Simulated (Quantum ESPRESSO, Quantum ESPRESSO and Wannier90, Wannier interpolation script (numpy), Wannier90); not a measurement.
## Au: Hall response at cheaper and tighter settings

Aim: repeat the whole chain for Au with tighter settings, and see what each step buys.

Calculated with Quantum ESPRESSO and Wannier90; PBE, plane waves, spinors with spin–orbit coupling; Wannier interpolation.

The database entry behind the starting cell differs from later determinations by our own check (0.1 to 0.3 % short, probably kX units), so it need not match the best structure at ambient conditions.

## Step 1: The structure

It takes space group Fm-3m (No. 225, cubic). The conventional cell has a = 4.070 Å, b = 4.070 Å, c = 4.070 Å, α = 90.00°, β = 90.00°, γ = 90.00°. Nearest to Au lie 12 Au at 2.88 Å.

The cell is taken from the Crystallography Open Database. 

## Step 2: SCF on spinors, Quantum ESPRESSO

Without spin–orbit coupling the spin Hall conductivity of a non-magnetic crystal vanishes, so the run uses two-component states. It also sets the energy scale for the windows of the Wannier step.

Contents of scf.in:

```
&control
  calculation = 'scf', prefix = 'w', outdir = './tmp', pseudo_dir = './pseudo'
/
&system
  ibrav = 0, nat = 1, ntyp = 1
  ecutwfc = 57
  occupations = 'smearing', smearing = 'fd', degauss = 0.003675
  nbnd = 29
  noncolin = .true., lspinorb = .true.
/
&electrons
  conv_thr = 1e-09, mixing_beta = 0.4, mixing_mode = 'plain', electron_maxstep = 100
/
CELL_PARAMETERS angstrom
 0.00000000 2.03500000 2.03500000
 2.03500000 0.00000000 2.03500000
 2.03500000 2.03500000 0.00000000
ATOMIC_SPECIES
 Au 1.0 Au.upf
ATOMIC_POSITIONS crystal
 Au 0.00000000 0.00000000 0.00000000
K_POINTS automatic
 7 7 7 0 0 0
```

The run is started by

```bash
$ OMP_NUM_THREADS=1 mpirun -n 4 pw.x -nk 4 -in scf.in > scf.out
```

What it wrote:

```text
[excerpt: banner, timings and solver notes left out]
Program PWSCF v.7.5 starts
     bravais-lattice index     =            0
     lattice parameter (alat)  =       5.4385  a.u.
     unit-cell volume          =     113.7417 (a.u.)^3
     number of atoms/cell      =            1
     number of atomic types    =            1
     number of electrons       =        19.00
     number of Kohn-Sham states=           29
[...]
Called by electrons:
     Called by c_bands:
     Called by *egterg:
     Called by h_psi:
                                        0.00s GPU  (     169 calls)
     General routines
     Parallel routines
=------------------------------------------------------------------------------=
   JOB DONE.
=------------------------------------------------------------------------------=
=------------------------------------------------------------------------------=
   JOB DONE.
=------------------------------------------------------------------------------=
[key lines of the parts left out:]
!    total energy              =    -295.40426230 Ry
the Fermi energy is    20.5862 ev
convergence has been achieved in   8 iterations
```

Elapsed: 4.3 s, on 4 MPI ranks of Arm Neoverse V2, shared host.

Read from the output:

```yaml
fermi_energy: 20.59 eV
```

The run, held to time reversal, converged; its Fermi energy lies at 20.59 eV on this program's zero.

## Step 3: States on the Wannier mesh

This interface needs every point of a uniform mesh, without symmetry, and many empty states for the outer window.

Contents of nscf.in:

```
&control
  calculation = 'nscf', prefix = 'w', outdir = './tmp', pseudo_dir = './pseudo', verbosity = 'low'
/
&system
  ibrav = 0, nat = 1, ntyp = 1
  ecutwfc = 57
  occupations = 'smearing', smearing = 'fd', degauss = 0.003675
  nbnd = 46
  noncolin = .true., lspinorb = .true.
  nosym = .true., noinv = .true.
/
&electrons
  conv_thr = 1e-09, mixing_beta = 0.4, mixing_mode = 'plain', electron_maxstep = 100, diago_full_acc = .true.
/
CELL_PARAMETERS angstrom
 0.00000000 2.03500000 2.03500000
 2.03500000 0.00000000 2.03500000
 2.03500000 2.03500000 0.00000000
ATOMIC_SPECIES
 Au 1.0 Au.upf
ATOMIC_POSITIONS crystal
 Au 0.00000000 0.00000000 0.00000000
K_POINTS crystal
125
 0.0000000000 0.0000000000 0.0000000000 0.00800000
 0.0000000000 0.0000000000 0.2000000000 0.00800000
 0.0000000000 0.0000000000 0.4000000000 0.00800000
 ... (the rest of the uniform mesh)
```

The run is started by

```bash
$ OMP_NUM_THREADS=1 mpirun -n 4 pw.x -nk 4 -in nscf.in > nscf.out
```

What it wrote:

```text
[excerpt: banner, timings and solver notes left out]
[banner, memory and clock lines left out]
     bravais-lattice index     =            0
     lattice parameter (alat)  =       5.4385  a.u.
     unit-cell volume          =     113.7417 (a.u.)^3
     number of atoms/cell      =            1
     number of atomic types    =            1
     number of electrons       =        19.00
     number of Kohn-Sham states=           46
     kinetic-energy cutoff     =      57.0000  Ry
     charge density cutoff     =     228.0000  Ry
[...]
Dense  grid:     6615 G-vectors     FFT dimensions: (  27,  27,  27)
     The potential is recalculated from file :
     ./tmp/w.save/charge-density
     Starting wfcs are   20 randomized atomic wfcs +   26 random wfcs
     Band Structure Calculation
     End of band structure calculation
     Number of k-points >= 100: set verbosity='high' to print the bands.
     the Fermi energy is    19.9453 ev
     (compare with:    20.5862 eV, computed in scf)
     XML data file, pseudopotentials, collected wavefunctions
                                        0.00s GPU  (     989 calls)
                                        0.00s GPU  (     989 calls)
```

The job ended after 27 s (4 MPI ranks).

## Step 4: The interface to Wannier90

Overlaps between neighbouring points give spreads and the position operator; the spin matrices serve the spin current.

Contents of pw2wan.in:

```
&inputpp
  outdir = './tmp', prefix = 'w', seedname = 'w'
  write_mmn = .true., write_amn = .true., write_spn = .true., spn_formatted = .true.
/
```

The run is started by

```bash
$ OMP_NUM_THREADS=1 mpirun -n 4 pw2wannier90.x -in pw2wan.in > pw2wannier90.out
```

What it wrote:

```text
[excerpt: banner, timings and solver notes left out]
[banner, memory and clock lines left out]
     Reading nscf_save data
     ./tmp/w.save/
     IMPORTANT: XC functional enforced from input :
     Exchange-correlation= PBE
                           (   1   4   3   4   0   0   0)
     Any further DFT definition will be discarded
     Please, verify this is what you really want
     Reading collected, re-writing distributed wavefunctions
      Spin CASE ( non-collinear )
  Wannier mode is: standalone
  -----------------
  *** Reading nnkp
  -----------------
[...]
0.000000    0.000000    0.000000  1  1  1    1.000000
[... cut ...]
  *** Compute  A projections
  Number of local k points =      125
  AMN calculated
  ---------------
  *** Compute  M
  ---------------
  Number of local k points =      125
  MMN calculated
  ------------------
  *** Compute  Spin
  ------------------
  Number of local k points =      125
  SPIN calculated
  *** Orbital terms are not computed
  *** SHC terms are not computed
  ----------------
  *** Write bands
  ----------------
  *** Plot info is not printed
  *** Parity info is not printed
  ------------
  *** Stop pp
  ------------
     Internal routines:
     Internal routines:
```

It took 8.9 s on 4 MPI ranks.

## Step 5: Subspace and localisation

Wannier90 first disentangles the subspace, then fixes the gauge.

Contents of w.win:

```
num_wann = 18
num_bands = 38
exclude_bands = 1-8
dis_win_max = 58.09
dis_froz_max = 22.59
dis_num_iter = 200
dis_conv_tol = 1e-7
dis_mix_ratio = 0.8
num_iter = 200
conv_tol = 1e-6
conv_window = 4
num_print_cycles = 50
guiding_centres = true
spinors = true
spn_formatted = true
write_u_matrices = true
begin projections
f=0.000000,0.000000,0.000000:s;p;d
end projections
begin unit_cell_cart
ang
 0.00000000 2.03500000 2.03500000
 2.03500000 0.00000000 2.03500000
 2.03500000 2.03500000 0.00000000
end unit_cell_cart
begin atoms_frac
Au 0.00000000 0.00000000 0.00000000
end atoms_frac
mp_grid = 5 5 5
begin kpoints
 0.0000000000 0.0000000000 0.0000000000
 0.0000000000 0.0000000000 0.2000000000
 0.0000000000 0.0000000000 0.4000000000
 ... (the rest of the uniform mesh)
end kpoints
```

The run is started by

```bash
$ OMP_NUM_THREADS=1 mpirun -n 4 wannier90.x w > wannier90.out
```

What it wrote:

```text
[excerpt: banners, tables of k-points and intermediate centres left out]
                                    SYSTEM
                                    ------
                              Lattice Vectors (Ang)
                    a_1     0.000000   2.035000   2.035000
                    a_2     2.035000   0.000000   2.035000
                    a_3     2.035000   2.035000   0.000000
                   Unit Cell Volume:      16.85479  (Ang^3)
                        Reciprocal-Space Vectors (Ang^-1)
                    b_1    -1.543780   1.543780   1.543780
[...]
 All done: wannier90 exiting
```

Read from the output:

```yaml
gauge_invariant_spread: 13.60 Å²
diagonal_spread: 7.18e-4 Å²
off_diagonal_spread: 8.589 Å²
total_spread: 22.19 Å²
```

Interpolated by postw90 (geninterp) along a path through the zone, the model misses the run's bands near the Fermi energy by 99 meV r.m.s. (374 meV at most).

## Step 6: Sums over the zone

Now the model is summed over the zone. Several meshes show the convergence; the finer ones use the symmetry of the state to skip equivalent points.

A script takes Wannier90's subspace and gauge as they are, with no iterations of its own, and reads the exact spin matrices. Pairs of states closer than 0.02 eV are damped in the spin and orbital sums (the key broadening serves the optics alone). Meshes are rounded to multiples of the Wannier mesh, and the results are averaged over the point group, which imposes its zeros and equalities. The key l_leaves_out drops the listed p shells from the orbital operator. 

Contents of berry.in:

```
seed = w
model = wannier90
reduce_mesh = true
fermi_energy = 20.58618
temperature = 300
threads = 4
electrons = 11
meshes = 40 40 40  90 90 90  135 135 135
outer_window = 10.85 58.09
frozen_window = 10.85 22.59
l_leaves_out = 2  # p shells of the metals
broadening = 0.05
```

The run is started by

```bash
$ python berry.py berry.in
```

What it wrote:

```text
Wannier interpolation of Berry-phase quantities

 bands 38, functions 18, k-points 125 (5 5 5), neighbours 8
 states in the outer window: 32 to 34; frozen: 10 to 12
 subspace: Omega_I = 13.5976 A^2 [...]; least singular value of the projections 1.69e-01; [...]; share on the trial orbitals 0.9959
 total spread 22.1870 A^2
   n      centre (A)                     spread (A^2)
   1    0.0000    0.0000    0.0000     1.5529
   2    0.0000    0.0000    0.0000     1.5529
   3    0.0000    0.0000    0.0000     1.9135
   4    0.0000    0.0000    0.0000     1.9135
   5    0.0000    0.0000    0.0000     1.9136
   6    0.0000    0.0000    0.0000     1.9136
[...]
sums are averaged over 96 operations of the point group (48 with time reversal)
 Fermi level of the model for 11 electrons at 300 K: 21.2855 eV (+699 meV from the typed one)
 model ready after 2 s

 anomalous Hall conductivity at the Fermi level (S/cm)
   mesh            T = 0: yz          zx          xy    |  T: yz          zx          xy       seconds   points summed
   40   40   40          0.0         0.0         0.0  |         0.0         0.0         0.0       7.1     64000
   90   90   90          0.0         0.0         0.0  |         0.0         0.0         0.0       2.8     24375
  135  135  135          0.0         0.0         0.0  |         0.0         0.0         0.0       7.8     70000
 mesh 40 40 40: spin Hall z:xy x:yz y:zx     337.9     337.9     337.9; orbital     390.6     390.6     390.6; Nernst   0.000   0.000   0.000
 mesh 90 90 90: spin Hall z:xy x:yz y:zx     338.2     338.2     338.2; orbital     390.5     390.5     390.5; Nernst   0.000   0.000   0.000
 mesh 135 135 135: spin Hall z:xy x:yz y:zx     338.1     338.1     338.1; orbital     390.2     390.2     390.2; Nernst   0.000   0.000   0.000
 largest part removed by the averaging on the shifted mesh 40 40 40 (noise of model and mesh): ahc 0, shc 1, ohc 2

 at the Fermi level, T = 300 K: states below 11.001, density of states 0.271 /eV a cell
[...]
plasma energies xx yy zz (eV):    9.269    9.269    9.269
[...]
spin Hall conductivity ((hbar/e) S/cm); rows current, columns field
   x         0.0        0.0        0.0
             0.0        0.0      338.1
             0.0     -338.1        0.0
   y         0.0        0.0     -338.1
             0.0        0.0        0.0
           338.1        0.0        0.0
   z         0.0      338.1        0.0
          -338.1        0.0        0.0
             0.0        0.0        0.0
 orbital (atom-centred) Hall conductivity ((hbar/e) S/cm); rows current, columns field
   x         0.0        0.0        0.0
             0.0        0.0      390.2
             0.0     -390.2        0.0
   y         0.0        0.0     -390.2
             0.0        0.0        0.0
           390.2        0.0        0.0
   z         0.0      390.2        0.0
          -390.2        0.0        0.0
             0.0        0.0        0.0
[...]
done after 20 s
```

Wall time 20 s (4 threads); peak memory 0.18 GiB; 77 s of CPU time.

The model misses the run's bands near the Fermi energy by more than 50 meV r.m.s. or 400 meV, so its sums are not taken as properties.

This step gave:

```
least singular value of the projections            : 0.1689
miss along the path near the Fermi energy, r.m.s.  : 0.0986 eV
miss along the path near the Fermi energy, largest : 0.3742 eV
```

## Step 7: Self-consistent run, Quantum ESPRESSO

The chain is run anew with the cutoff, the self-consistent mesh, the Wannier mesh and the top of the frozen window raised together, so their effects aren't told apart.

scf.in: that of step 2 with these lines changed.

```diff
@@ -5,3 +5,3 @@
   ibrav = 0, nat = 1, ntyp = 1
-  ecutwfc = 57
+  ecutwfc = 65
   occupations = 'smearing', smearing = 'fd', degauss = 0.003675
@@ -22,2 +22,2 @@
 K_POINTS automatic
- 7 7 7 0 0 0
+ 9 9 9 0 0 0
```

The run is started by

```bash
$ OMP_NUM_THREADS=1 mpirun -n 4 pw.x -nk 4 -in scf.in > scf.out
```

What it wrote:

```text
[excerpt: banner, timings and solver notes left out]
[banner, memory and clock lines left out]
     bravais-lattice index     =            0
     lattice parameter (alat)  =       5.4385  a.u.
     unit-cell volume          =     113.7417 (a.u.)^3
     number of atoms/cell      =            1
     number of atomic types    =            1
     number of electrons       =        19.00
     number of Kohn-Sham states=           29
[...]
The total energy is F=E-TS. E is the sum of the following terms:
     one-electron contribution =     -81.09412265 Ry
     hartree contribution      =      51.60677541 Ry
     xc contribution           =     -50.72121877 Ry
     ewald contribution        =    -215.19897628 Ry
     convergence has been achieved in   8 iterations
     XML data file, charge density, pseudopotentials, collected wavefunctions
                                        0.00s GPU  (     310 calls)
                                        0.00s GPU  (     310 calls)
[key lines of the parts left out:]
!    total energy              =    -295.40761274 Ry
the Fermi energy is    20.9405 ev
```

Elapsed: 7.3 s, on 4 MPI ranks.

Read from the output:

| Quantity | Value |
| --- | --- |
| Fermi energy | 20.94 eV |

The run, held to time reversal, converged; its Fermi energy lies at 20.94 eV on this program's zero.

Against the run before, the free energy moves by -46 meV an atom.

## Step 8: Subspace and localisation

Wannier90 is run for this member, with up to 200 localisation steps.

w.win: that of step 5 with these lines changed.

```diff
@@ -4,3 +4,3 @@
 dis_win_max = 58.09
-dis_froz_max = 22.59
+dis_froz_max = 23.94
 dis_num_iter = 200
@@ -28,7 +28,7 @@
 end atoms_frac
-mp_grid = 5 5 5
+mp_grid = 6 6 6
 begin kpoints
  0.0000000000 0.0000000000 0.0000000000
- 0.0000000000 0.0000000000 0.2000000000
- 0.0000000000 0.0000000000 0.4000000000
+ 0.0000000000 0.0000000000 0.1666666667
+ 0.0000000000 0.0000000000 0.3333333333
  ... (the rest of the uniform mesh)
```

The run is started by

```bash
$ OMP_NUM_THREADS=1 mpirun -n 4 wannier90.x w > wannier90.out
```

What it wrote:

```text
[excerpt: banners, tables of k-points and intermediate centres left out]
                                    SYSTEM
                                    ------
                              Lattice Vectors (Ang)
                    a_1     0.000000   2.035000   2.035000
                    a_2     2.035000   0.000000   2.035000
                    a_3     2.035000   2.035000   0.000000
                   Unit Cell Volume:      16.85479  (Ang^3)
                        Reciprocal-Space Vectors (Ang^-1)
                    b_1    -1.543780   1.543780   1.543780
[...]
 All done: wannier90 exiting
```

Read from the output:

* gauge-invariant spread: 14.00 Å²
* diagonal spread: 6.30e-4 Å²
* off-diagonal spread: 8.860 Å²
* total spread: 22.87 Å²

Interpolated by postw90 (geninterp) along a path through the zone, the model misses the run's bands near the Fermi energy by 21 meV r.m.s. (56 meV at most).

[end of part 1 of 2]

[Logs and program files are shortened in this print: banners, set-up blocks, solver, clock and traceback lines can be left out without a mark of their own.]

[Logs are printed without paths, hosts, clocks, repeated set-up lines and the standing remarks that a program may print on its own settings, such as how far it seeks lower states.]

[Hosts, paths, dates, database ids (printed as entryN), source tags and the programs' standing remarks are cut or masked in the printed files.]

[Where a cell is said to come from a database of computed structures, the database is the Materials Project.]

[Lattice constants of own cells that a recipe calls measured were typed without a cited source.]
